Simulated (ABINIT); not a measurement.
# Quasiparticle gap of P2Ru (Pnnm) in ABINIT, part 3 of 3

Wanted: ground state, empty states, screening and self-energy for P2Ru (Pnnm).

ABINIT 10.8.3; LDA and many-body steps on it, plane waves. Known limits of the many-body steps: not at the basis limit; no spin polarisation; d states lean on the start; no spin-orbit coupling; coarse k mesh.

So far. Step 3 (Bands along the symmetry lines): The gap is 0.461 eV, as in the run before at this level. Step 4 (Empty states on the mesh, 2×2×4 mesh, 99 bands): On this mesh the gap is 0.461 eV.

## (5) Screening, 2×2×4 mesh, 91 bands, screening to 108.8 eV

The RPA dielectric matrix is built and inverted for each q.

This step: RPA screening on LDA, plane waves, norm-conserving pseudopotentials.

run.abi

```
acell 3*1.0 Angstrom
rprim 
  5.116900000000 0.000000000000 0.000000000000
  0.000000000000 5.891500000000 0.000000000000
  0.000000000000 0.000000000000 2.870900000000
ntypat 2
znucl 15 44
natom 6
typat 1 1 1 1 2 2
xred 
  0.161700000000 0.372700000000 0.000000000000
  0.838300000000 0.627300000000 0.000000000000
  0.661700000000 0.127300000000 0.500000000000
  0.338300000000 0.872700000000 0.500000000000
  0.000000000000 -0.000000000000 0.000000000000
  0.500000000000 0.500000000000 0.500000000000
pp_dirpath "pseudos"
pseudos "P.upf, Ru.upf"
ecut 40
ngkpt 2 2 4
nshiftk 1
shiftk 0 0 0
kptopt 1
chksymbreak 0
istwfk *1
occopt 1
irdwfk 1
optdriver 3
nband 91
ecuteps 4
inclvkb 2
awtr 1
symchi 1
indata_prefix "in"
outdata_prefix "out"
tmpdata_prefix "tmp"
```

Command:

```bash
$ OMP_NUM_THREADS=1 mpirun -n 8 abinit run.abi > log
```

Numbers of over 12 decimals in the logs are rounded to 6 here.

The log of the run:

```text
.Version 10.8.3 of ABINIT. v10.8.2 released Aug 2026.

 Symmetries : space group Pn n m (# 58); Bravais oP (primitive ortho.)
[... echo of the input left out ...]
== DATASET  1 ==================================================================
-   mpi_nproc: 8, omp_nthreads: 1 (-1 if OMP is not activated)

--- !DatasetInfo
iteration_state: {dtset: 1, }
dimensions: {natom: 6, nkpt: 12, mband: 91, nsppol: 1, nspinor: 1, nspden: 1, mpw: 7104, }
cutoff_energies: {ecut:  40.0, pawecutdg:  -1.0, }
electrons: {nelect:   5.20000000E+01, charge:   0.00000000E+00, occopt:   1.00000000E+00, tsmear:   1.00000000E-02, }

 SCREENING: Calculation of the susceptibility and dielectric matrices

 Based on a program developped by R.W. Godby, V. Olevano, G. Onida, and L. Reining.
 Incorporated in ABINIT by V. Olevano, G.-M. Rignanese, and M. Torrent.
.Using double precision arithmetic ; gwpc =  8

[... cell and pseudopotentials left out ...]
--------------------------------------------------------------------------------

 ==== K-mesh for the wavefunctions ====
 Number of points in the irreducible wedge :    12
[... list of points left out ...]
 Together with  8 symmetry operations and time-reversal symmetry
 yields    16 points in the full Brillouin Zone.

 ==== Q-mesh for the screening function ====
 Number of points in the irreducible wedge :    12
[... list of points left out ...]
 Together with  8 symmetry operations and time-reversal symmetry
 yields    16 points in the full Brillouin Zone.

 setmesh: FFT mesh size selected  =    48x   50x   30
          total number of points  =        72000

 vcoul_init : cutoff-mode = AUXILIARY_FUNCTION
 q-points for optical limit:   1
     1)      0.000010    0.000020    0.000030

- screening: taking advantage of time-reversal symmetry
- Maximum band index for partially occupied states nbvw = 26
- Remaining bands to be divided among processors   nbcw = 65
- Number of bands treated by each node ~8

 Number of electrons calculated from density =   52.0000; Expected =   52.0000
 average of density, n =  0.089034
 r_s =    1.3893
 omega_plasma =   28.7828 [eV]

 calculating chi0 at frequencies [eV] :
  1    0.000000E+00    0.000000E+00
  2    0.000000E+00    2.878283E+01

--------------------------------------------------------------------------------
  q-point number  1        q = ( 0.000000, 0.000000, 0.000000) [r.l.u.]
--------------------------------------------------------------------------------
[... chi0 elements left out ...]
 For q-point:  0.000010 0.000020 0.000030
  dielectric constant =  16.0002
  dielectric constant without local fields =  16.8654

  Average fulfillment of the sum rule on Im[epsilon] for q-point    1 :     53.17  [%]
[... wings left out ...]
  q-point number  2        q = ( 0.500000, 0.000000, 0.000000) [r.l.u.]
--------------------------------------------------------------------------------
[... chi0 elements left out ...]
  Average fulfillment of the sum rule on Im[epsilon] for q-point    2 :     62.50  [%]

 [... 10 further q-points ...]
```

The job ended after 25 s (8 MPI ranks of AMD EPYC 9R45, shared host; peak memory 4.7 GiB; 3.3 min of CPU time).

Numbers from this step:

- ε∞ with local fields, on this mesh, along the program's q direction: 16.00
- the same without local fields: 16.87
- plasma frequency: 28.78 eV
- plane waves in the screening matrix: 211

Local fields lower ε∞ by 5 %. On a Γ-centred mesh this coarse the value itself is usually too large, while a short band sum pulls it down.

## (6) Self-energy, 2×2×4 mesh, 91 bands, screening to 108.8 eV

The self-energy is evaluated for the states that the input lists, and the levels follow from it, in one-shot runs by the linearised quasiparticle equation.

This step: G0W0 on LDA, plane waves, norm-conserving pseudopotentials.

run.abi: that of step 5 with these lines changed.

```diff
@@ -27,8 +27,19 @@
 irdwfk 1
-optdriver 3
+optdriver 4
 nband 91
+gwcalctyp 0
+ecutsigx 40
+symsigma 1
+nkptgw 3
+kptgw 
+  0.0000000000 0.5000000000 0.5000000000
+  0.0000000000 0.0000000000 0.2500000000
+  0.0000000000 0.0000000000 0.0000000000
+bdgw 
+  25 28
+  25 28
+  25 28
 ecuteps 4
-inclvkb 2
-awtr 1
-symchi 1
+irdscr 1
+ppmodel 1
 indata_prefix "in"
```

The log of the run:

```text
.Version 10.8.3 of ABINIT. v10.8.2 released Aug 2026.

 Symmetries : space group Pn n m (# 58); Bravais oP (primitive ortho.)
[... echo of the input left out ...]
== DATASET  1 ==================================================================
-   mpi_nproc: 8, omp_nthreads: 1 (-1 if OMP is not activated)

--- !DatasetInfo
iteration_state: {dtset: 1, }
dimensions: {natom: 6, nkpt: 12, mband: 91, nsppol: 1, nspinor: 1, nspden: 1, mpw: 7104, }
cutoff_energies: {ecut:  40.0, pawecutdg:  -1.0, }
electrons: {nelect:   5.20000000E+01, charge:   0.00000000E+00, occopt:   1.00000000E+00, tsmear:   1.00000000E-02, }

 SIGMA: Calculation of the GW corrections

 Based on a program developped by R.W. Godby, V. Olevano, G. Onida, and L. Reining.
 Incorporated in ABINIT by V. Olevano, G.-M. Rignanese, and M. Torrent.
.Using double precision arithmetic ; gwpc =  8

[... cell and pseudopotentials left out ...]
--------------------------------------------------------------------------------

 ==== K-mesh for the wavefunctions ====
 Number of points in the irreducible wedge :    12
[... list of points left out ...]
 Together with  8 symmetry operations and time-reversal symmetry
 yields    16 points in the full Brillouin Zone.

 ==== Q-mesh for screening function ====
 Number of points in the irreducible wedge :    12
[... list of points left out ...]
 Together with  8 symmetry operations and time-reversal symmetry
 yields    16 points in the full Brillouin Zone.

 vcoul_init : cutoff-mode = AUXILIARY_FUNCTION
 q-points for optical limit:   1
     1)      0.000010    0.000020    0.000030
 setmesh: FFT mesh size selected  =    60x   64x   32
          total number of points  =       122880

 Number of electrons calculated from density =   52.0000; Expected =   52.0000
 average of density, n =  0.089034
 r_s =    1.3893
 omega_plasma =   28.7828 [eV]

 === KS Band Gaps ===
  >>>> For spin  1
   Minimum direct gap =   1.3356 [eV], located at k-point      :   0.0000  0.5000  0.5000
   Fundamental gap    =   0.4606 [eV], Top of valence bands at :   0.0000  0.5000  0.5000
                                       Bottom of conduction at :   0.0000  0.0000  0.2500
 SIGMA fundamental parameters:
 PLASMON POLE MODEL  1
 number of plane-waves for SigmaX                 7043
 number of plane-waves for SigmaC and W            211
 number of plane-waves for wavefunctions          7043
 number of bands                                    91
 number of independent spin polarizations            1
 number of spinorial components                      1
 number of k-points in IBZ                          12
 number of q-points in IBZ                          12
 number of symmetry operations                       8
 number of k-points in BZ                           16
 number of q-points in BZ                           16
 number of frequencies for dSigma/dE                 9
 frequency step for dSigma/dE [eV]                0.25
 number of omega for Sigma on real axis              0
 max omega for Sigma on real axis  [eV]           0.00
 zcut for avoiding poles [eV]                     0.10

 EPSILON^-1 parameters (SCR file):
 dimension of the eps^-1 matrix on file            211
 dimension of the eps^-1 matrix used               211
 number of plane-waves for wavefunctions          7043
 number of bands                                    91
 number of q-points in IBZ                          12
 number of frequencies                               2
 number of real frequencies                          1
 number of imag frequencies                          1

 matrix elements of self-energy operator (all in [eV])

 Perturbative Calculation

--- !SelfEnergy_ee
iteration_state: {dtset: 1, }
kpoint     : [   0.000,    0.500,    0.500, ]
spin       : 1
KS_gap     :    1.336
QP_gap     :    2.432
Delta_QP_KS:    1.097
data: !SigmaeeData |
     Band     E0 <VxcDFT>   SigX SigC(E0)      Z dSigC/dE  Sig(E)    E-E0       E
       25  10.503 -13.257 -15.037   1.965   0.799  -0.252 -13.108   0.148  10.651
       26  10.503 -13.257 -15.037   1.965   0.799  -0.252 -13.108   0.148  10.651
       27  11.838 -19.920 -15.490  -2.827   0.777  -0.288 -18.675   1.245  13.083
       28  11.838 -19.920 -15.490  -2.827   0.777  -0.288 -18.675   1.245  13.083

--- !SelfEnergy_ee
iteration_state: {dtset: 1, }
kpoint     : [   0.000,    0.000,    0.250, ]
spin       : 1
KS_gap     :    1.342
QP_gap     :    2.037
Delta_QP_KS:    0.695
data: !SigmaeeData |
     Band     E0 <VxcDFT>   SigX SigC(E0)      Z dSigC/dE  Sig(E)    E-E0       E
       25   9.444 -16.032 -18.031   2.695   0.788  -0.268 -15.483   0.549   9.993
       26   9.621 -14.832 -17.083   2.676   0.787  -0.270 -14.497   0.336   9.956
       27  10.963 -18.220 -14.983  -1.920   0.782  -0.278 -17.189   1.030  11.993
       28  11.306 -15.157 -11.323  -2.859   0.788  -0.268 -14.389   0.768  12.074

--- !SelfEnergy_ee
iteration_state: {dtset: 1, }
kpoint     : [   0.000,    0.000,    0.000, ]
spin       : 1
KS_gap     :    1.832
QP_gap     :    1.399
Delta_QP_KS:   -0.433
data: !SigmaeeData |
     Band     E0 <VxcDFT>   SigX SigC(E0)      Z dSigC/dE  Sig(E)    E-E0       E
       25   9.971 -20.317 -23.674   4.492   0.770  -0.299 -19.443   0.874  10.845
       26  10.237 -20.756 -24.103   4.516   0.770  -0.298 -19.856   0.900  11.137
       27  12.069 -12.398  -8.683  -3.125   0.793  -0.261 -11.930   0.468  12.536
       28  13.580 -12.538  -8.022  -3.870   0.787  -0.271 -12.030   0.508  14.088

== END DATASET(S) ==============================================================
================================================================================

 -outvars: echo values of variables after computation  --------
           etotal      0.0000000000E+00
            nband          91
             nkpt          12
          spgroup          58
 [... the other variables as echoed above ...]

 Calculation completed.
```

Run time: 5.2 s. Hardware: 8 MPI ranks; peak memory 2.1 GiB; 40 s of CPU time.

Numbers from this step:

```
G0W0 gap on the points computed              : 0.8560 eV
starting gap on the mesh                     : 0.4607 eV
k of the valence top                         : 0, 0, 0
k of the conduction bottom                   : 0, 0, 0.25
Z at the valence top                         : 0.77
Z at the conduction bottom                   : 0.782
least direct G0W0 gap on the computed points : 1.399 eV
```

The gap on the mesh goes from 0.46 eV to 0.86 eV, a correction of +0.40 eV.

Limits: finite bands, cutoff and mesh; no spin polarisation; d states lean on the start; no spin-orbit coupling; coarse k mesh. v1 is the top filled band, c1 the lowest empty one. Levels before and after the correction, in eV, zero at the valence-band top of each column:

|  | conduction bottom | valence top |
| --- | --- | --- |
| Kohn-Sham | 0.46 | 0.00 |
| G0W0 | 0.86 | 0.00 |

|  | level | energy (eV) |
| --- | --- | --- |
| Kohn-Sham | (0 0 0.25) v2 | -1.059 |
| Kohn-Sham | (0 0 0.25) v1 | -0.882 |
| Kohn-Sham | (0 0 0.25) c1 | 0.461 |
| Kohn-Sham | (0 0 0.25) c2 | 0.804 |
| Kohn-Sham | Γ v2 | -0.531 |
| Kohn-Sham | Γ v1 | -0.266 |
| Kohn-Sham | Γ c1 | 1.566 |
| Kohn-Sham | Γ c2 | 3.077 |
| G0W0 | (0 0 0.25) v2 | -1.144 |
| G0W0 | (0 0 0.25) v1 | -1.181 |
| G0W0 | (0 0 0.25) c1 | 0.856 |
| G0W0 | (0 0 0.25) c2 | 0.937 |
| G0W0 | Γ v2 | -0.292 |
| G0W0 | Γ v1 | 0.000 |
| G0W0 | Γ c1 | 1.399 |
| G0W0 | Γ c2 | 2.951 |

## (7) Where the time went

Times are wall times on 8 MPI ranks of AMD EPYC 9R45, shared host, good to a factor of about two.

| step | time | share | memory (GiB) |
| --- | --- | --- | --- |
| ground state | 31 s | 25 % | 0.9 |
| bands along the symmetry lines | 38 s | 31 % | 0.98 |
| empty states on the mesh | 23 s | 19 % | 0.78 |
| screening | 25 s | 20 % | 4.7 |
| self-energy | 5.2 s | 4 % | 2.1 |

## (8) Summary of results

| Property | Result |
| --- | --- |
| LDA gap | 0.46 eV, indirect |
| G0W0 gap on the mesh | 0.86 eV |
| GW settings | 2×2×4 mesh, 91 bands, screening to 108.8 eV, Godby-Needs plasmon pole |
| known limits | not at the basis limit; no spin polarisation; d states lean on the start; no spin-orbit coupling; coarse k mesh |

In words: G0W0 moves the gap on the mesh from 0.46 eV to 0.86 eV (+0.40 eV), with Z of 0.77 and 0.78 at the edges. Local fields lower the RPA ε∞ on this mesh from 16.87 to 16.00; a Γ-centred mesh this coarse tends to raise both, most where the direct gap is narrow, while a short band sum lowers them. Only 3 of the mesh's irreducible points were corrected, so a valley elsewhere could overtake. Bands and cutoff are finite, so the gap is not at the basis limit. The miss can reach some tenths of an eV and take either sign; the mesh is an error of its own. In the G0W0 run levels were corrected at 3 k points alone, so a gap called «on the mesh» is the least over those, and an edge elsewhere would be missed. The 2×2×4 mesh is coarse for this cell, which bears on the long-range parts of exchange and screening. The runs have no spin polarisation. For a closed low-spin shell that is the natural state; where a d or f shell is open it is a constraint, and the gap is then not the crystal's own. With d states at the gap, one-shot GW leans hard on its start. The many-body steps are scalar-relativistic: spin-orbit coupling is not in them.

[Paths, hosts, dates, memory and timing lines, banners, echoed tables and standing remarks are left out of the program output.]

[Logs are printed without paths, hosts, clocks, repeated set-up lines and the standing remarks that a program may print on its own settings, such as how far it seeks lower states.]

[Runs of the session that timed out or met a known fault of the program may be left out.]

[Hosts, paths, dates, database ids (printed as entryN), source tags and the programs' standing remarks are cut or masked in the printed files.]

[G0W0 gaps are taken among the corrected bands and points alone; a level outside them can change the order at an edge.]

[Where the unnamed code stands beside ABINIT at settings called matched, ABINIT's density can come from a denser mesh and the files from another edition; pairs whose starting gaps differed by over 0.03 eV were left out, so agreement reads better than it is.]
